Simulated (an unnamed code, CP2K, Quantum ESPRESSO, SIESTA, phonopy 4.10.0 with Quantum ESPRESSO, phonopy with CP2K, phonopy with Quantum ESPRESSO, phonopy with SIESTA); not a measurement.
# PtS2 (P-3m1): bases and programs for finite displacements

How far do programs and bases agree on the phonons of PtS2 (P-3m1)?

Main program and level: Quantum ESPRESSO 7.5; DFT LDA, plane waves, GBRV ultrasoft pseudopotentials (first level).

This is a report of a sequence of runs, with most program output left out.

### 1. Set-up

The structure is trigonal, space group P-3m1 (No. 164). The conventional cell has a = 3.543 Å, b = 3.543 Å, c = 5.039 Å, α = 90.00°, β = 90.00°, γ = 120.00°. Nearest to Pt lie 6 S at 2.34 Å. Nearest to S lie 3 Pt at 2.34 Å. Farther neighbours and most contacts between anions are not listed.

### 2. A probe with smearing

A cheap run with smearing and empty bands tells whether the crystal has a gap, which sets the smearing width and the k meshes later on.

This step: DFT LDA, scalar-relativistic, plane waves, PAW; PAW set soft_1 (unnamed code).

input.yaml reads:

```yaml
crystal:
  lattice:
    - [3.5432, 0.0, 0.0]
    - [-1.7716, 3.06850121, 0.0]
    - [0.0, 0.0, 5.0388]
  atoms:
    - { symbol: Pt, position: [0.0, 0.0, 0.0] }
    - { symbol: S, position: [0.33333333, 0.66666667, 0.227] }
    - { symbol: S, position: [0.66666667, 0.33333333, 0.773] }
kpoints:
  mp_grid: { grid: [6, 6, 4] }
hamiltonian:
  xc: lda
  pseudopotentials: { kind: paw, paw: { folder: soft_1 }, xc_functional: pbe }
scf:
  occupations: { method: gaussian, width: 0.1 }
output:
  forces: true
  stress: true
  eigenvalues: true
```

On the command line:

```console
$ dft run input.yaml --threads 4 --pin off --max-ram 17408MiB --backend cpu --events-out ev --progress --plain --runs-dir out
```

It took 0.41 s on 4 threads of AMD EPYC 9R14 (Zen 4), shared host; peak memory 0.36 GiB.

Numbers from this step:

```yaml
pressure: 3.633 GPa
gap_on_the_k_mesh: 0.8509 eV
volume_per_atom: 18.26 Å³
```

A gap of 0.85 eV opens on this mesh, so the crystal is taken as an insulator; the start stands at 3.6 GPa.

### 3. Relaxing the cell, Quantum ESPRESSO LDA

A level has its own equilibrium cell, which is sought here; levels that aren't relaxed below take the first one's cell. Plane waves with GBRV ultrasoft potentials: the basis doesn't move with the atoms and converges with the cutoff.

This step: DFT LDA, plane waves, GBRV ultrasoft pseudopotentials (Quantum ESPRESSO 7.5).

relax.py reads:

```python
import os
import numpy as np
from ase.io import read, write
from ase.calculators.espresso import Espresso, EspressoProfile
from ase.constraints import FixSymmetry
from ase.optimize import BFGS
from ase.filters import FrechetCellFilter

def calculator(label):
    return Espresso(profile=EspressoProfile(command='mpirun -n 4 pw.x -nk 4', pseudo_dir=os.path.abspath('pseudo')), directory=label,
                    pseudopotentials={'Pt': 'Pt.upf', 'S': 'S.upf'}, kpts=(10, 10, 6),
                    input_data=dict(ecutwfc=54.0, ecutrho=324.0, occupations='smearing', smearing='gaussian', degauss=0.002, conv_thr=1e-10,
                                    mixing_beta=0.7, electron_maxstep=200, tprnfor=True, tstress=True))

atoms = read('POSCAR')
atoms.set_constraint(FixSymmetry(atoms, symprec=1e-3))
atoms.calc = calculator('relax')
opt = BFGS(FrechetCellFilter(atoms), trajectory='relax.traj')
if not opt.run(fmax=0.002, steps=80):
    raise RuntimeError('relaxation not converged')
print('cell', atoms.cell.cellpar().round(4), 'volume per atom', round(atoms.get_volume() / len(atoms), 4))
```

POSCAR reads:

```
Pt S 
 1.0000000000000000
     3.5432000000000001    0.0000000000000000    0.0000000000000000
    -1.7716000000000001    3.0685012100000000    0.0000000000000000
     0.0000000000000000    0.0000000000000000    5.0388000000000002
 Pt  S  
   1   2
Direct
  0.0000000000000000  0.0000000000000000  0.0000000000000000
  0.3333333299999999  0.6666666699999999  0.2270000000000000
  0.6666666700000000  0.3333333299999999  0.7730000000000000
```

On the command line:

```console
$ python relax.py
```

Relaxation path:

| step | energy less that of the first step (eV) | largest force (eV/Å) | volume (Å³) |
| --- | --- | --- | --- |
| 1 | 0.0000 | 0.8099 | 54.78 |
| 2 | -0.0209 | 0.5646 | 55.09 |
| 3 | -0.0377 | 0.1507 | 55.51 |
| 4 | -0.0399 | 0.0953 | 55.43 |
| 5 | -0.0480 | 0.0712 | 54.70 |
| 6 | -0.0517 | 0.0862 | 54.04 |
| 7 | -0.0538 | 0.0303 | 53.50 |
| 8 | -0.0554 | 0.0266 | 53.18 |
| 9 | -0.0592 | 0.1263 | 52.55 |
| 10 | -0.0673 | 0.2554 | 51.35 |
| 11 | -0.0788 | 0.3443 | 49.66 |
| 12 | -0.0884 | 0.2738 | 49.35 |
| 13 | -0.0952 | 0.0683 | 49.67 |
| 14 | -0.0956 | 0.0111 | 49.71 |
| 15 | -0.0956 | 0.0010 | 49.67 |

```
conventional cell, symmetrised  before  after   change
                         a (Å)   3.543  3.561   +0.5 %
                         b (Å)   3.543  3.561   +0.5 %
                         c (Å)   5.039  4.523  -10.2 %
              volume (Å³/atom)   18.26  16.56   -9.3 %
```

The atoms that moved most (Å, as changes of fractional coordinates times the final cell):

```
atom     dx     dy      dz  length
  S3  0.000  0.000  -0.161   0.161
  S2  0.000  0.000   0.161   0.161
```

The relaxed structure:

```
CELL_PARAMETERS angstrom
3.56107 0.00000 0.00000
-1.78054 3.08398 0.00000
0.00000 0.00000 4.52314
ATOMIC_POSITIONS crystal
Pt 0.00000 0.00000 0.00000
S 0.33333 0.66667 0.26255
S 0.66667 0.33333 0.73745
```

Worked out from the results:

* volume per atom: 16.56 Å³

The cutoff is raised for this step, since the stress converges more slowly than the forces and a low one would shrink the cell.

### 4. Forces on displaced supercells, Quantum ESPRESSO LDA (own cell)

Moving one atom of a 2×2×2 supercell by 0.01 Å and reading all forces gives a row of force constants; symmetry keeps the number of cells small.

forces.py reads:

```python
import os
import numpy as np
from ase.io import read, write
from ase.calculators.espresso import Espresso, EspressoProfile
from glob import glob

def calculator(label):
    return Espresso(profile=EspressoProfile(command='mpirun -n 4 pw.x -nk 4', pseudo_dir=os.path.abspath('pseudo')), directory=label,
                    pseudopotentials={'Pt': 'Pt.upf', 'S': 'S.upf'}, kpts=(5, 5, 3),
                    input_data=dict(ecutwfc=40.0, ecutrho=240.0, occupations='smearing', smearing='gaussian', degauss=0.002, conv_thr=1e-10,
                                    mixing_beta=0.7, electron_maxstep=200, tprnfor=True, tstress=False))

forces = []
for name in sorted(glob('POSCAR-*')):
    atoms = read(name, format='vasp')
    atoms.calc = calculator(name.replace('POSCAR', 'disp'))
    forces.append(atoms.get_forces())
    print(name, 'energy', round(atoms.get_potential_energy(), 6), 'eV  largest force', round(float(abs(forces[-1]).max()), 5), 'eV/A', flush=True)
np.save('forces.npy', np.array(forces))
```

POSCAR reads:

```
Pt S 
 1.0000000000000000
     3.5610724712952071    0.0000000000000000    0.0000000000000000
    -1.7805362106476039    3.0839792392928365    0.0000000000000000
     0.0000000000000000    0.0000000000000000    4.5231437999999997
 Pt  S  
   1   2
Direct
  0.0000000000000000  0.0000000000000000  0.0000000000000000
  0.3333333333333333  0.6666666666666665  0.2625472000000000
  0.6666666666666666  0.3333333333333333  0.7374528000000000
```

displace.py reads:

```python
import phonopy
from phonopy.interface.calculator import read_crystal_structure, write_supercells_with_displacements

cell, info = read_crystal_structure('POSCAR', interface_mode='vasp')
ph = phonopy.Phonopy(cell, supercell_matrix=[2, 2, 2], primitive_matrix='P')
ph.generate_displacements(distance=0.01)
write_supercells_with_displacements('vasp', ph.supercell, ph.supercells_with_displacements)
ph.save('phonopy_disp.yaml')
print(len(ph.supercells_with_displacements), 'displaced supercells of', len(ph.supercell), 'atoms')
```

On the command line:

```console
$ python displace.py
$ python forces.py
```

The largest force components lie between 0.083 and 0.15 eV/Å. The forces are taken at 40 Ry, well under the cutoff of the relaxation, so they carry a larger basis error.

### 5. Force constants by phonopy, Quantum ESPRESSO LDA (own cell)

Forces over shifts give the constants, symmetry fills in the rest, and the drift of the forces is removed so that the acoustic modes vanish at Γ. Only wavevectors that fit the supercell are exact.

phonons.py reads:

```python
import numpy as np
import phonopy

ph = phonopy.load('phonopy_disp.yaml', produce_fc=False, is_nac=False)
f = np.load('forces.npy')
ph.forces = f - f.mean(axis=1, keepdims=True)
ph.produce_force_constants()
ph.symmetrize_force_constants()
ph.run_mesh([2, 2, 2], is_gamma_center=True)
for q, w, x in zip(ph.mesh.qpoints, ph.mesh.weights, ph.mesh.frequencies):
    print('q', np.round(q, 4), 'weight', w, 'THz', np.round(x, 3))
ph.run_mesh([15, 15, 15], is_gamma_center=True)
ph.run_thermal_properties(temperatures=[100, 300], cutoff_frequency=0.05)
for t, F, S, C in zip(*ph.thermal_properties.thermal_properties):
    print(f'T {t:.0f} K  F {F:.3f} kJ/mol  S {S:.3f} J/K/mol  Cv {C:.3f} J/K/mol')
```

On the command line:

```console
$ python phonons.py
```

Numbers from this step:

```yaml
share_of_modes_beyond_3i_cm_minus1_on_the_dense_interpolated_mesh: 0
mean_frequency: 255.1 cm⁻¹
debye_temperature_second_moment: 509 K
logarithmic_mean_frequency: 227.4 cm⁻¹
lowest_frequency_on_the_path: 0 cm⁻¹
highest_optical_zone_centre_mode_no_lo_to_term: 339.5 cm⁻¹
lowest_optical_zone_centre_mode: 297.0 cm⁻¹
lowest_mode_on_the_q_mesh_acoustic_ones_at_the_zone_centre_apart: 52.74 cm⁻¹
zero_point_energy_per_atom: 47.45 meV
heat_capacity_at_300_k: 21.74 J/(mol atoms K)
vibrational_entropy_at_300_k: 24.49 J/(mol atoms K)
```

No LO-TO term; unit eigenvectors of the mass-weighted matrix. Modes at Γ, with each element's share of the kinetic energy:

| mode | frequency (cm⁻¹) | Pt % | S % |
| --- | --- | --- | --- |
| 1 | 0.0 | 75 | 25 |
| 2 | 0.0 | 75 | 25 |
| 3 | 0.0 | 75 | 25 |
| 4 | 297.0 | 0 | 100 |
| 5 | 297.0 | 0 | 100 |
| 6 | 311.8 | 25 | 75 |
| 7 | 311.8 | 25 | 75 |
| 8 | 324.3 | 25 | 75 |
| 9 | 339.5 | 0 | 100 |

Displacements in mode 4 (297.0 cm⁻¹), the largest set to 1:
```
Pt1  0.00  0.00  0.00
S2  -0.25 -1.00  0.00
S3   0.25  1.00  0.00
```

Displacements in mode 6 (311.8 cm⁻¹), the largest set to 1:
```
Pt1 -0.10 -0.33  0.00
S2   0.30  1.00  0.00
S3   0.30  1.00  0.00
```

Frequencies (cm⁻¹) at each irreducible wavevector; negative means imaginary. Frequencies by wavevector:

```csv
q (fractions),star,mode 1,mode 2,mode 3,mode 4,mode 5,mode 6,mode 7,mode 8,mode 9
0 0 0,1,0,0,0,297,297,311.8,311.8,324.3,339.5
-0.5 0 0,3,124.3,135.5,187.6,252.9,284.4,326.2,340,359.2,365.3
0 0 -0.5,1,52.74,52.74,57.99,298.2,298.2,334.6,339.8,356.8,356.8
-0.5 0 -0.5,3,117.5,128.2,189.7,266.6,278.1,319.9,320.2,360.9,363.6
```

Phonopy, no LO-TO term. The phonon branches at the labelled points (cm⁻¹):

```csv
point,branch 1,branch 2,branch 3,branch 4,branch 5,branch 6,branch 7,branch 8,branch 9
Γ,0,0,0,297,297,312,312,324,340
halfway,70,92,132,290,292,315,332,341,344
M,124,136,188,253,284,326,340,359,365
halfway,124,150,184,262,292,320,340,358,365
K,126,172,172,282,282,318,349,349,365
halfway,80,109,144,284,302,310,330,348,348
Γ,0,0,0,297,297,312,312,324,340
halfway,39,39,41,293,293,329,339,339,340
A,53,53,58,298,298,335,340,357,357
halfway,76,92,133,292,311,320,337,339,361
L,118,128,190,267,278,320,320,361,364
halfway,122,147,186,268,283,318,326,355,356
H,129,174,174,275,275,324,333,346,346
halfway,82,109,143,293,305,322,329,346,358
A,53,53,58,298,298,335,340,357,357
jump to L,118,128,190,267,278,320,320,361,364
halfway,121,132,189,260,279,324,345,350,361
M,124,136,188,253,284,326,340,359,365
jump to H,129,174,174,275,275,324,333,346,346
halfway,128,173,173,279,279,318,347,347,352
K,126,172,172,282,282,318,349,349,365
```

The phonon density of states has structure finer than the step of the table below, so its rows give means over 20 cm⁻¹, whole bins alone (the curve runs from -10 to 386 cm⁻¹). Peaks (cm⁻¹: height): Pt 89.7: 0.0180, 119.6: 0.0384, 179.4: 0.0287, 318.9: 0.0124; S 289.0: 0.0596, 318.9: 0.0781, 333.9: 0.0727, 356.3: 0.0990.

Phonopy on the run's constants, 19x19x13 mesh, Gaussian sigma 2.8 cm-1. Table of phonon density of states by wavenumber; means over each step; values in 1/cm⁻¹/cell:

```
wavenumber (cm⁻¹)       Pt        S
                0   3.8e-5   1.2e-5
               20   7.2e-4   2.3e-4
               40  0.00322   9.9e-4
               60  0.00957  0.00271
               80   0.0123  0.00322
              100   0.0176  0.00394
              120   0.0300  0.00504
              140   0.0177  0.00234
              160   0.0151  0.00151
              180   0.0217  0.00126
              200   9.0e-4   2.9e-5
              220        0        0
              240   2.0e-7   5.6e-5
              260   3.3e-4   0.0135
              280  0.00172   0.0420
              300  0.00230   0.0377
              320  0.00864   0.0584
              340  0.00506   0.0665
              360  0.00318   0.0604
```

Harmonic thermodynamic functions per atom, summed by phonopy over a mesh off the zone centre; melting is ignored. Thermodynamic functions:

| T (K) | F_vib (meV/atom) | S (J/mol-atom/K) | C_V (J/mol-atom/K) |
| --- | --- | --- | --- |
| 0 | 47.45 | 0 | 0 |
| 50 | 47.18 | 1.756 | 3.655 |
| 100 | 45.17 | 6.21 | 10.03 |
| 200 | 33.45 | 16.25 | 18.59 |
| 300 | 12.16 | 24.49 | 21.74 |
| 400 | -16.69 | 30.94 | 23.05 |
| 500 | -51.55 | 36.16 | 23.7 |
| 600 | -91.36 | 40.52 | 24.07 |
| 700 | -135.3 | 44.25 | 24.3 |
| 800 | -182.9 | 47.51 | 24.45 |
| 900 | -233.7 | 50.39 | 24.55 |
| 1000 | -287.3 | 52.98 | 24.62 |

The lowest mode on the 2×2×2 mesh, acoustic ones at Γ apart, lies at 53 cm⁻¹.

### 6. Relaxing the cell, SIESTA LDA DZP

A level has its own equilibrium cell, which is sought here; levels that aren't relaxed below take the first one's cell. Strictly confined atomic orbitals (DZP) keep the basis small; forces then carry an error of the basis and a ripple from the real-space grid.

This step: DFT LDA, numerical atomic orbitals (DZP), PseudoDojo norm-conserving pseudopotentials converted to PSML (SIESTA 5.4.2).

relax.py reads:

```python
import os
import numpy as np
from ase.io import read, write
from ase.units import Rydberg
from ase.calculators.siesta import Siesta
from ase.calculators.siesta.parameters import Species
from ase.constraints import FixSymmetry
from ase.optimize import BFGS
from ase.filters import FrechetCellFilter

def calculator(label):
    return Siesta(label='siesta', directory=label, command='mpirun -n 4 siesta < PREFIX.fdf > PREFIX.out', xc='PW92', basis_set='DZP',
                  energy_shift=0.005 * Rydberg, mesh_cutoff=800 * Rydberg, spin='non-polarized', pseudo_path=os.path.abspath('pseudo'), symlink_pseudos=True,
                  species=[Species(symbol=e, basis_set='DZP', pseudopotential=e + '.psml') for e in ['Pt', 'S']],
                  fdf_arguments={'kgrid.MonkhorstPack': ['10 0 0 0.0', '0 10 0 0.0', '0 0 6 0.0'], 'SCF.DM.Tolerance': 1e-6, 'MaxSCFIterations': 200, 'SCF.MustConverge': True,
                                 'ElectronicTemperature': '0.01 eV', 'SCF.Mixer.Weight': 0.2, 'SCF.Mixer.History': 8, 'Diag.ParallelOverK': True,
                                 'Grid.CellSampling': ['0.5 0.5 0.0', '0.5 0.0 0.5', '0.0 0.5 0.5']})

atoms = read('POSCAR')
atoms.set_constraint(FixSymmetry(atoms, symprec=1e-3))
atoms.calc = calculator('relax')
opt = BFGS(FrechetCellFilter(atoms), trajectory='relax.traj')
if not opt.run(fmax=0.002, steps=80):
    raise RuntimeError('relaxation not converged')
print('cell', atoms.cell.cellpar().round(4), 'volume per atom', round(atoms.get_volume() / len(atoms), 4))
```

POSCAR is that of step 4.

On the command line:

```console
$ python relax.py
```

The steps of the relaxation:

| step | energy less that of the first step (eV) | largest force (eV/Å) | volume (Å³) |
| --- | --- | --- | --- |
| 1 | 0.0000 | 0.5343 | 49.67 |
| 2 | -0.0089 | 0.3726 | 49.85 |
| 3 | -0.0161 | 0.0886 | 50.10 |
| 4 | -0.0169 | 0.0553 | 50.05 |
| 5 | -0.0198 | 0.0524 | 49.64 |
| 6 | -0.0209 | 0.0561 | 49.34 |
| 7 | -0.0216 | 0.0204 | 49.12 |
| 8 | -0.0221 | 0.0113 | 49.01 |
| 9 | -0.0231 | 0.0539 | 48.83 |
| 10 | -0.0243 | 0.0680 | 48.66 |
| 11 | -0.0250 | 0.0416 | 48.63 |
| 12 | -0.0252 | 0.0115 | 48.69 |
| 13 | -0.0252 | 0.0007 | 48.72 |

```csv
"conventional cell, symmetrised",before,after,change
a (Å),3.561,3.571,+0.3 %
b (Å),3.561,3.571,+0.3 %
c (Å),4.523,4.412,-2.5 %
volume (Å³/atom),16.56,16.24,-1.9 %
```

The atoms that moved most (Å, as changes of fractional coordinates times the final cell):

| atom | dx | dy | dz | length |
| --- | --- | --- | --- | --- |
| S2 | 0.000 | 0.000 | 0.054 | 0.054 |
| S3 | 0.000 | 0.000 | -0.054 | 0.054 |

The relaxed structure:

```
CELL_PARAMETERS angstrom
3.57057 0.00000 0.00000
-1.78529 3.09221 0.00000
0.00000 0.00000 4.41224
ATOMIC_POSITIONS crystal
Pt 0.00000 0.00000 0.00000
S 0.33333 0.66667 0.27490
S 0.66667 0.33333 0.72510
```

Worked out from the results:

```
volume per atom : 16.24 Å³
```

Its volume is 1.9 % below that of the first level.

### 7. Forces on displaced supercells, SIESTA LDA DZP (own cell)

forces.py reads:

```python
import os
import numpy as np
from ase.io import read, write
from ase.units import Rydberg
from ase.calculators.siesta import Siesta
from ase.calculators.siesta.parameters import Species
from glob import glob

def calculator(label):
    return Siesta(label='siesta', directory=label, command='mpirun -n 4 siesta < PREFIX.fdf > PREFIX.out', xc='PW92', basis_set='DZP',
                  energy_shift=0.005 * Rydberg, mesh_cutoff=800 * Rydberg, spin='non-polarized', pseudo_path=os.path.abspath('pseudo'), symlink_pseudos=True,
                  species=[Species(symbol=e, basis_set='DZP', pseudopotential=e + '.psml') for e in ['Pt', 'S']],
                  fdf_arguments={'kgrid.MonkhorstPack': ['5 0 0 0.0', '0 5 0 0.0', '0 0 3 0.0'], 'SCF.DM.Tolerance': 1e-6, 'MaxSCFIterations': 200, 'SCF.MustConverge': True,
                                 'ElectronicTemperature': '0.01 eV', 'SCF.Mixer.Weight': 0.2, 'SCF.Mixer.History': 8, 'Diag.ParallelOverK': True,
                                 'Grid.CellSampling': ['0.5 0.5 0.0', '0.5 0.0 0.5', '0.0 0.5 0.5']})

forces = []
for name in sorted(glob('POSCAR-*')):
    atoms = read(name, format='vasp')
    atoms.calc = calculator(name.replace('POSCAR', 'disp'))
    forces.append(atoms.get_forces())
    print(name, 'energy', round(atoms.get_potential_energy(), 6), 'eV  largest force', round(float(abs(forces[-1]).max()), 5), 'eV/A', flush=True)
np.save('forces.npy', np.array(forces))
```

POSCAR reads:

```
Pt S 
 1.0000000000000000
     3.5705721319598300    0.0000000000000000    0.0000000000000000
    -1.7852860909799153    3.0922061578882190    0.0000000000000000
     0.0000000000000000    0.0000000000000000    4.4122434000000004
 Pt  S  
   1   2
Direct
  0.0000000000000000  0.0000000000000000  0.0000000000000000
  0.3333333333333333  0.6666666666666665  0.2748974000000000
  0.6666666666666666  0.3333333333333333  0.7251026000000000
```

displace.py is that of step 4.

On the command line:

```console
$ python displace.py
$ python forces.py
```

Numbers from this step:

| Property | Result |
| --- | --- |
| net force left over, by displaced cell | 3.00e-4, 1.40e-4, 8.00e-5 eV/Å |

The largest force components lie between 0.082 and 0.14 eV/Å.

[end of part 1 of 3]

[Host names and launcher messages were left out of these logs when they were recorded.]

[Logs are printed without paths, hosts, clocks, repeated set-up lines and the standing remarks that a program may print on its own settings, such as how far it seeks lower states.]

[Hosts, paths, dates, database ids (printed as entryN), source tags and the programs' standing remarks are cut or masked in the printed files.]
